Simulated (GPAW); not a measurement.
**Al K ELNES/XANES of LiAl3 (Pm-3m) from DFT**

What does one-electron theory with a core hole give for the Al K edge of LiAl3 (Pm-3m)?

Main program and level: GPAW 26.7.0; X-ray absorption from dipole matrix elements to empty bands, plane-wave PAW LDA.

### Step 1. Starting point

The structure is cubic, space group Pm-3m (No. 221). Conventional cell: a = 3.996 Å, b = 3.996 Å, c = 3.996 Å, α = 90.00°, β = 90.00°, γ = 90.00°. Nearest to Al lie 4 Li at 2.83 Å and 8 Al at 2.83 Å. Li has 12 Al at 2.83 Å nearest. Farther neighbours are not listed.

Structure file:

```cif
data_structure
_symmetry_space_group_name_H-M 'P 1'
_symmetry_Int_Tables_number 1
_cell_length_a 3.9958
_cell_length_b 3.9958
_cell_length_c 3.9958
_cell_angle_alpha 90.000
_cell_angle_beta 90.000
_cell_angle_gamma 90.000
_cell_volume 63.80
loop_
_atom_site_label
_atom_site_type_symbol
_atom_site_fract_x
_atom_site_fract_y
_atom_site_fract_z
_atom_site_occupancy
Al1 Al 0.00000 0.50000 0.50000 1
Al2 Al 0.50000 0.00000 0.50000 1
Al3 Al 0.50000 0.50000 0.00000 1
Li4 Li 0.00000 0.00000 0.00000 1
```

### Step 2. The field without a hole

The ground state comes first: it tells whether the system has a gap, which decides how the excited electron is treated.

scf.py

```python
import numpy as np
from ase import Atoms
from ase.parallel import parprint, paropen
from gpaw import GPAW, PW, FermiDirac, Mixer, MixerDif, setup_paths
from gpaw.test import gen
setup_paths.insert(0, '.')
gen('Al', name='nch1s', xcname='LDA', corehole=(1, 0, 0), write_xml=True)
from gpaw.mpi import world
world.barrier()

atoms = Atoms('Al3Li',
    cell=[[3.995837, 0, 0],
     [0, 3.995837, 0],
     [0, 0, 3.995837]],
    scaled_positions=[[0, 0.5, 0.5],
     [0.5, 0, 0.5],
     [0.5, 0.5, 0],
     [0, 0, 0]],
    pbc=True)
atoms.calc = calc = GPAW(legacy_gpaw=True, mode=PW(500), xc='LDA', setups={0: 'nch1s'},
    kpts={'size': (6, 6, 6), 'gamma': True}, occupations=FermiDirac(0.05),
    charge=0, mixer=Mixer(0.1, 5, 50), maxiter=150,
    convergence={'density': 0.0001}, txt='scf.txt')
energy = atoms.get_potential_energy() + calc.get_reference_energy()
ef = calc.get_fermi_level()
out = dict(energy=energy, fermi=ef, forces=atoms.get_forces().tolist())
parprint(f'all-electron energy {energy:.4f} eV, Fermi level {ef:.4f} eV')
ev = np.array([[calc.get_eigenvalues(k, s) for k in range(len(calc.get_ibz_k_points()))] for s in range(calc.get_number_of_spins())])
out['homo'], out['lumo'], out['counts'] = ev[ev < ef].max(), ev[ev > ef].min(), sorted(set((ev < ef).sum((0, 2)).tolist()))
out['filled'] = (ev[:, 0] < ef).sum(1).tolist()
import json
with paropen('out.json', 'w') as f:
    json.dump(out, f)
```

Launch:

```
> OMP_NUM_THREADS=1 mpirun -n 4 gpaw python scf.py
```

Numbers of over 12 decimals in the logs are rounded to 6 here.

The program printed:

```text
Input parameters:
  convergence: {density: 0.0001}
  kpts: {gamma: True,
         size: (6, 6, 6)}
  maxiter: 150
  mixer: {backend: pulay,
          beta: 0.1,
          method: separate,
          nmaxold: 5,
          weight: 50}
  mode: {ecut: 500.0,
         name: pw}
  occupations: {fixmagmom: False,
                name: fermi-dirac,
                width: 0.05}
  setups: {0: nch1s}

Initialize ...

[... PAW data sets ...]

Reference energy: -19934.872724  # eV

Spin-paired calculation

[... convergence settings ...]
Symmetries present (total): 16
  [... symmetry matrices ...]

216 k-points: 6 x 6 x 6 Monkhorst-Pack grid + [1/12,1/12,1/12]
40 k-points in the irreducible part of the Brillouin zone
       k-points in crystal coordinates                weights
   0:     0.00000000    0.00000000    0.00000000          1/216
   1:     0.00000000    0.16666667    0.00000000          4/216
   2:     0.00000000    0.16666667    0.16666667          4/216
   3:     0.00000000    0.33333333    0.00000000          4/216
   4:     0.00000000    0.33333333    0.16666667          8/216
   5:     0.00000000    0.33333333    0.33333333          4/216
   6:     0.00000000    0.50000000    0.00000000          2/216
   7:     0.00000000    0.50000000    0.16666667          4/216
   8:     0.00000000    0.50000000    0.33333333          4/216
   9:     0.00000000    0.50000000    0.50000000          1/216
          ...
  39:     0.50000000    0.50000000    0.50000000          1/216

Wave functions: Plane wave expansion
  Cutoff energy: 500.000 eV
  Number of coefficients (min, max): 1612, 1647
  Pulay-stress correction: 0.000000 eV/Ang^3 (de/decut=0.000000)
  Using FFTW library
  Wavefunction extrapolation:
    Improved wavefunction reuse through dual PAW basis

Occupation numbers: Fermi-Dirac:
  width: 0.0500  # eV

Eigensolver
   Davidson(niter=2)

Densities:
  Coarse grid: 21*21*21 grid
  Fine grid: 42*42*42 grid
  Total Charge: 0.000000

Density mixing:
  Method: separate
  Backend: pulay
  Linear mixing parameter: 0.1
  old densities: 5
  Width of damping distribution: 1.1
  Damping of long wavelength oscillations: 50

[... Hamiltonian set-up ...]
Number of atoms: 4
Number of atomic orbitals: 16
Number of bands in calculation: 10
Number of valence electrons: 10
Bands to converge: occupied

... initialized

Initializing position-dependent things.

Density initialized from atomic densities
Creating initial wave functions:
  10 bands from LCAO basis set

Positions:
   0 Al     0.000000    1.997918    1.997918    ( 0.0000,  0.0000,  0.0000)
   1 Al     1.997918    0.000000    1.997918    ( 0.0000,  0.0000,  0.0000)
   2 Al     1.997918    1.997918    0.000000    ( 0.0000,  0.0000,  0.0000)
   3 Li     0.000000    0.000000    0.000000    ( 0.0000,  0.0000,  0.0000)

Unit cell:
           periodic     x           y           z      points  spacing
  1. axis:    yes    3.995837    0.000000    0.000000    21     0.1903
  2. axis:    yes    0.000000    3.995837    0.000000    21     0.1903
  3. axis:    yes    0.000000    0.000000    3.995837    21     0.1903

  Lengths:   3.995837   3.995837   3.995837
  Angles:   90.000000  90.000000  90.000000

Effective grid spacing dv^(1/3) = 0.1903

iter:   1   -14.915314
iter:   2   -14.909311   -1.97  -0.94
iter:   3   -14.892114   -2.19  -0.98
iter:   4   -14.877870   -3.54  -1.61
iter:   5   -14.877097   -3.79  -1.68
iter:   6   -14.877546c  -4.53  -2.23
iter:   7   -14.877220c  -5.00  -2.34
iter:   8   -14.877216c  -5.64  -2.89
iter:   9   -14.877211c  -6.97  -3.66
iter:  10   -14.877216c  -7.01  -3.48
iter:  11   -14.877216c  -8.67c -5.24c

Converged after 11 iterations.

Dipole moment: (-0.000000, -0.000000, -0.000000) |e|*Ang

Energy contributions relative to reference atoms: (reference = -19934.872724)

Kinetic:        +17.874357
Potential:      -11.555014
External:        +0.000000
XC:             -21.159827
Entropy (-ST):   -0.029113
Local:           -0.022175
SIC:             +0.000000
--------------------------
Free energy:    -14.891772
Extrapolated:   -14.877216

Showing only first 2 kpts
 Kpt  Band  Eigenvalues  Occupancy
  0     3      3.64762    2.00000
  0     4      4.90063    2.00000
  0     5      4.90063    2.00000
  0     6      6.98031    0.00000

  1     3      3.88047    2.00000
  1     4      5.15163    1.99968
  1     5      6.18830    0.00001
  1     6      8.13274    0.00000

Fermi level: 5.58868

No gap
No difference between direct/indirect transitions

Forces in eV/Ang:
  0 Al    0.00000   -0.00000    0.00000
  1 Al   -0.00000    0.00000    0.00000
  2 Al    0.00000    0.00000    0.00000
  3 Li    0.00000    0.00000    0.00000
Scalar-relativistic atomic LDA calculation for Al (Aluminium, Z=13)
Core hole in 1s state (1s occupation: 2.0)
450 radial gridpoints.
|------------------------------------------------|
|------------------------------------------------|
[... the atom generator's iteration count ...]

Energy contributions:
-------------------------
Kinetic:     +241.907748
XC:           -17.475820
Potential:   -466.184455
-------------------------
Total:       -241.752526

state      eigenvalue         ekin         rmax
-----------------------------------------------
1s^2.0 :   -55.275624    79.068605        0.079
2s^2.0 :    -3.950529    10.716381        0.498
2p^6.0 :    -2.562254     9.904148        0.428
3s^2.0 :    -0.287726     1.129441        2.062
3p^1.0 :    -0.102289     0.654006        2.636
-----------------------------------------------
(units: Bohr and Hartree)

Generating PAW setup
Kinetic energy of the core from tauc = 239.438228
Cutoffs:
rc(s)=2.050
rc(p)=2.050
rc(d)=2.050
rc(vbar)=1.845
rc(comp)=2.050
rc(nct)=2.050

Kinetic energy of the core states: 238.994859
Charge: 0.0
Core electrons: 10.0
Valence electrons: 3.0
Pseudo-core charge: 0.393537
Shape function alpha=2.380
Pseudo-electron charge 3.499916
state    eigenvalue         norm
--------------------------------
3s(2) :    -0.287726     1.053448
*s    :     0.712274
3p(1) :    -0.102289     0.999482
*p    :     0.897711
*d    :     0.000000
--------------------------------

Diagonalizing with gridspacing h=0.050

state   all-electron     PAW
-------------------------------
3s:      -0.287726    -0.287811
3p:      -0.102289    -0.102345
*d:                    0.027274
*f:                    0.064816
-------------------------------
all-electron energy -19949.7499 eV, Fermi level 5.5887 eV
```

Elapsed: 4 s, on 4 MPI ranks of Arm Neoverse V2, shared host; peak memory 0.17 GiB.

The mesh shows no gap, so the system is treated as a metal and the core electron is put at the Fermi level (neutral cell).

### Step 3. Spectrum without a core hole, Al atom 1

Without a hole the spectrum is the empty density of states of the right symmetry on the absorber, weighted by matrix elements. It needs only the small cell and serves as the baseline. The data set with a hole of occupation 0 only carries the core orbital.

The absorber has 2 Li at 2.83 Å, 7 Al at 2.83 Å, 1 Li at 2.83 Å, 1 Al at 2.83 Å and 1 Li at 2.83 Å (cuboctahedral, site symmetry 4/mmm).

xas.py

```python
import numpy as np
from ase import Atoms
from ase.parallel import parprint, paropen
from gpaw import GPAW, PW, FermiDirac, Mixer, MixerDif, setup_paths
from gpaw.test import gen
setup_paths.insert(0, '.')
gen('Al', name='nch1s', xcname='LDA', corehole=(1, 0, 0), write_xml=True)
from gpaw.mpi import world
world.barrier()

atoms = Atoms('Al3Li',
    cell=[[3.995837, 0, 0],
     [0, 3.995837, 0],
     [0, 0, 3.995837]],
    scaled_positions=[[0, 0.5, 0.5],
     [0.5, 0, 0.5],
     [0.5, 0.5, 0],
     [0, 0, 0]],
    pbc=True)
atoms.calc = calc = GPAW(legacy_gpaw=True, mode=PW(500), xc='LDA', setups={0: 'nch1s'},
    kpts={'size': (9, 9, 9), 'gamma': True}, occupations=FermiDirac(0.1),
    charge=0, mixer=Mixer(0.1, 5, 50), maxiter=150,
    convergence={'density': 0.0001}, txt='scf.txt')
energy = atoms.get_potential_energy() + calc.get_reference_energy()
ef = calc.get_fermi_level()
out = dict(energy=energy, fermi=ef, forces=atoms.get_forces().tolist())
parprint(f'all-electron energy {energy:.4f} eV, Fermi level {ef:.4f} eV')
ev = np.array([[calc.get_eigenvalues(k, s) for k in range(len(calc.get_ibz_k_points()))] for s in range(calc.get_number_of_spins())])
out['homo'], out['lumo'], out['counts'] = ev[ev < ef].max(), ev[ev > ef].min(), sorted(set((ev < ef).sum((0, 2)).tolist()))
out['filled'] = (ev[:, 0] < ef).sum(1).tolist()

from ase.units import Ha
from gpaw.xas import dipole_matrix_elements
nb = int(calc.get_number_of_electrons() / 2) + 41
top, nb = nb, nb + 8 + nb // 12
nscf = calc.fixed_density(kpts={'size': (8, 8, 8), 'gamma': True}, nbands=nb,
    convergence={'bands': top, 'eigenstates': 1e-5}, maxiter=60, txt='nscf.txt')
cell = atoms.cell.array
ops = [cell.T @ U.T @ np.linalg.inv(cell.T) for U in nscf.wfs.kd.symmetry.op_scc]
E = np.arange(-25, 34, 0.1)
fwhm = np.interp(E, [4, 25], [0.9, 3.5])
Y, X, zero, highest = 0, 0, 1e9, 1e9
for spin in range(nscf.get_number_of_spins()):
    wfs = nscf.wfs
    A = dipole_matrix_elements(wfs.setups[0])
    eps = np.zeros((wfs.kd.nibzkpts, nb))
    d = np.zeros((3, A.shape[1], wfs.kd.nibzkpts, nb), complex)
    for kpt in wfs.kpt_u:
        if kpt.s == spin and 0 in kpt.P_ani:
            eps[kpt.k] = kpt.eps_n * Ha
            d[:, :, kpt.k] = (kpt.weight * wfs.nspins / 2) ** 0.5 * np.inner(A, kpt.P_ani[0])
    world.sum(eps)
    world.sum(d)
    T = np.einsum('amkn,bmkn->abkn', d, d.conj()).real
    T = sum(np.einsum('ai,ijkn,bj->abkn', R, T, R) for R in ops) / len(ops)
    empty = eps > ef
    zero, highest = min(zero, eps[empty].min()), min(highest, eps[:, top - 1].min())
    lines = [(eps, T, empty)] if spin == 0 else lines + [(eps, T, empty)]
for eps, T, empty in lines:
    f = np.einsum('aakn->akn', T).reshape(3, -1)
    x = eps.ravel() - zero
    w = np.interp(x, E, fwhm) / 2.35482
    g = np.exp(-0.5 * ((E[:, None] - x) / w) ** 2) / (w * (2 * np.pi) ** 0.5)
    Y = Y + (f * empty.ravel()) @ g.T
    X = X + (f * ~empty.ravel()) @ g.T
out.update(E=E.round(2).tolist(), xas=Y.tolist(), xes=X.tolist(), zero=zero, valid=highest - zero, nk=len(eps), nb=nb)
for i in range(0, len(E), 10):
    parprint(f'{E[i]:7.2f}', *(f'{v:10.3e}' for v in Y[:, i]))
import json
with paropen('out.json', 'w') as f:
    json.dump(out, f)
```

Launch:

```
> OMP_NUM_THREADS=1 mpirun -n 4 gpaw python xas.py
```

The program printed:

```text
Input parameters:
  convergence: {density: 0.0001}
  kpts: {gamma: True,
         size: (9, 9, 9)}
  maxiter: 150
  mixer: {backend: pulay,
          beta: 0.1,
          method: separate,
          nmaxold: 5,
          weight: 50}
  mode: {ecut: 500.0,
         name: pw}
  occupations: {fixmagmom: False,
                name: fermi-dirac,
                width: 0.1}
  setups: {0: nch1s}

Initialize ...

[...]
*p    :     0.897711
*d    :     0.000000
--------------------------------

Diagonalizing with gridspacing h=0.050

state   all-electron     PAW
-------------------------------
3s:      -0.287726    -0.287811
3p:      -0.102289    -0.102345
*d:                    0.027274
*f:                    0.064816
-------------------------------
all-electron energy -19949.8624 eV, Fermi level 5.5531 eV
[...]
32.00  4.352e-06  5.275e-06  5.275e-06
  33.00  6.067e-06  6.697e-06  6.697e-06
[key lines of the parts left out:]
Converged after 11 iterations.
Dipole moment: (-0.000000, -0.000000, -0.000000) |e|*Ang
Free energy:    -15.009653
Fermi level: 5.55312
```

The job ended after 23 s (4 MPI ranks; peak memory 0.26 GiB; 91 s of CPU time).

The Al K spectrum, Al atom 1, no core hole (energy from the lowest empty level; intensity scaled to a mean of 1 over the first 20 eV):

```csv
E (eV),intensity
-2.0,0.00
-1.5,0.00
-1.0,0.00
-0.5,0.10
0.0,0.42
0.5,0.56
1.0,0.57
1.5,0.66
2.0,0.62
2.5,0.60
3.0,0.72
3.5,0.69
4.0,0.65
4.5,0.75
5.0,0.85
5.5,0.91
6.0,0.98
6.5,1.03
7.0,1.19
7.5,1.36
8.0,1.32
8.5,1.16
9.0,1.05
9.5,1.02
10.0,1.02
10.5,1.00
11.0,0.97
11.5,0.96
12.0,1.01
12.5,1.11
13.0,1.21
13.5,1.28
14.0,1.31
14.5,1.30
15.0,1.30
15.5,1.29
16.0,1.28
16.5,1.25
17.0,1.21
17.5,1.15
18.0,1.08
18.5,1.01
19.0,0.95
19.5,0.89
20.0,0.84
20.5,0.81
21.0,0.79
21.5,0.77
22.0,0.75
22.5,0.73
23.0,0.70
23.5,0.67
24.0,0.64
24.5,0.61
25.0,0.57
25.5,0.55
26.0,0.52
26.5,0.51
27.0,0.49
27.5,0.48
28.0,0.46
28.5,0.45
29.0,0.44
29.5,0.43
30.0,0.43
30.5,0.45
```

Main maxima below 24 eV (height): 1.6 eV (0.67), 3.1 eV (0.73), 7.7 eV (1.37) and 14.1 eV (1.31). A K edge sees empty p states on the absorber.

The same matrix elements for filled bands give the Al K emission of Al atom 1 (ground-state approximation; energy from the lowest empty level, largest value 1):

```csv
E (eV),emission
-24.00,0.00
-23.25,0.00
-22.50,0.00
-21.75,0.00
-21.00,0.00
-20.25,0.00
-19.50,0.00
-18.75,0.00
-18.00,0.00
-17.25,0.00
-16.50,0.00
-15.75,0.00
-15.00,0.00
-14.25,0.00
-13.50,0.00
-12.75,0.00
-12.00,0.00
-11.25,0.00
-10.50,0.00
-9.75,0.01
-9.00,0.05
-8.25,0.10
-7.50,0.12
-6.75,0.18
-6.00,0.29
-5.25,0.31
-4.50,0.40
-3.75,0.56
-3.00,0.84
-2.25,0.95
-1.50,0.95
-0.75,0.86
0.00,0.32
0.75,0.01
1.50,0.00
2.25,0.00
3.00,0.00
```

Emission maxima: -2.0 eV (1.00).

### Step 4. Reference energy of the supercell

The photon energy needs a difference of total energies, so the cell and mesh of the coming hole run are first run without a hole.

scf.py: that of step 2 with these lines changed.

```diff
@@ -10,13 +10,25 @@
 
-atoms = Atoms('Al3Li',
-    cell=[[3.995837, 0, 0],
-     [0, 3.995837, 0],
-     [0, 0, 3.995837]],
-    scaled_positions=[[0, 0.5, 0.5],
+atoms = Atoms('Al12Li4',
+    cell=[[3.995837, 3.995837, 3.995837],
+     [-3.995837, 3.995837, -3.995837],
+     [-3.995837, -3.995837, 3.995837]],
+    scaled_positions=[[0.5, 0.25, 0.25],
+     [0.5, 0.75, 0.75],
+     [0, 0.25, 0.75],
+     [0, 0.75, 0.25],
+     [0.25, 0.75, 0],
+     [0.25, 0.25, 0.5],
+     [0.75, 0.75, 0.5],
+     [0.75, 0.25, 0],
+     [0.25, 0, 0.75],
+     [0.25, 0.5, 0.25],
+     [0.75, 0, 0.25],
+     [0.75, 0.5, 0.75],
+     [0, 0, 0],
+     [0, 0.5, 0.5],
      [0.5, 0, 0.5],
-     [0.5, 0.5, 0],
-     [0, 0, 0]],
+     [0.5, 0.5, 0]],
     pbc=True)
 atoms.calc = calc = GPAW(legacy_gpaw=True, mode=PW(500), xc='LDA', setups={0: 'nch1s'},
-    kpts={'size': (6, 6, 6), 'gamma': True}, occupations=FermiDirac(0.05),
+    kpts={'size': (5, 5, 5), 'gamma': True}, occupations=FermiDirac(0.1),
     charge=0, mixer=Mixer(0.1, 5, 50), maxiter=150,
```

Launch:

```
> OMP_NUM_THREADS=1 mpirun -n 4 gpaw python scf.py
```

The program printed:

```text
Input parameters:
  convergence: {density: 0.0001}
  kpts: {gamma: True,
         size: (5, 5, 5)}
  maxiter: 150
  mixer: {backend: pulay,
          beta: 0.1,
          method: separate,
          nmaxold: 5,
          weight: 50}
  mode: {ecut: 500.0,
         name: pw}
  occupations: {fixmagmom: False,
                name: fermi-dirac,
                width: 0.1}
  setups: {0: nch1s}

Initialize ...

[...]
--------------------------------
3s(2) :    -0.287726     1.053448
*s    :     0.712274
3p(1) :    -0.102289     0.999482
*p    :     0.897711
*d    :     0.000000
--------------------------------

Diagonalizing with gridspacing h=0.050

state   all-electron     PAW
-------------------------------
3s:      -0.287726    -0.287811
3p:      -0.102289    -0.102345
*d:                    0.027274
*f:                    0.064816
-------------------------------
all-electron energy -79799.3657 eV, Fermi level 5.6412 eV
[key lines of the parts left out:]
Converged after 12 iterations.
Dipole moment: (-0.000001, 0.000000, 0.000000) |e|*Ang
Free energy:    -59.979661
Fermi level: 5.64124
```

The job ended after 24 s (4 MPI ranks; peak memory 0.31 GiB).

Reference energy: -79799.366 eV with the cores included.

(Continued in part 2 of 3.)

[Banner, clock and machine lines of the logs are left out without a mark of their own.]

[Logs are printed without paths, hosts, clocks, repeated set-up lines and the standing remarks that a program may print on its own settings, such as how far it seeks lower states.]

[Hosts, paths, dates, database ids (printed as entryN), source tags and the programs' standing remarks are cut or masked in the printed files.]

[Lists of maxima count a maximum above −3 eV only where it reaches 4 % of the highest in the window and stands out from its surroundings by 2 % of it (1.5 % where it reaches 55 %); shoulders and weaker maxima are passed over, and of the rest the first, up to two pre-edge ones and the few strongest are named.]
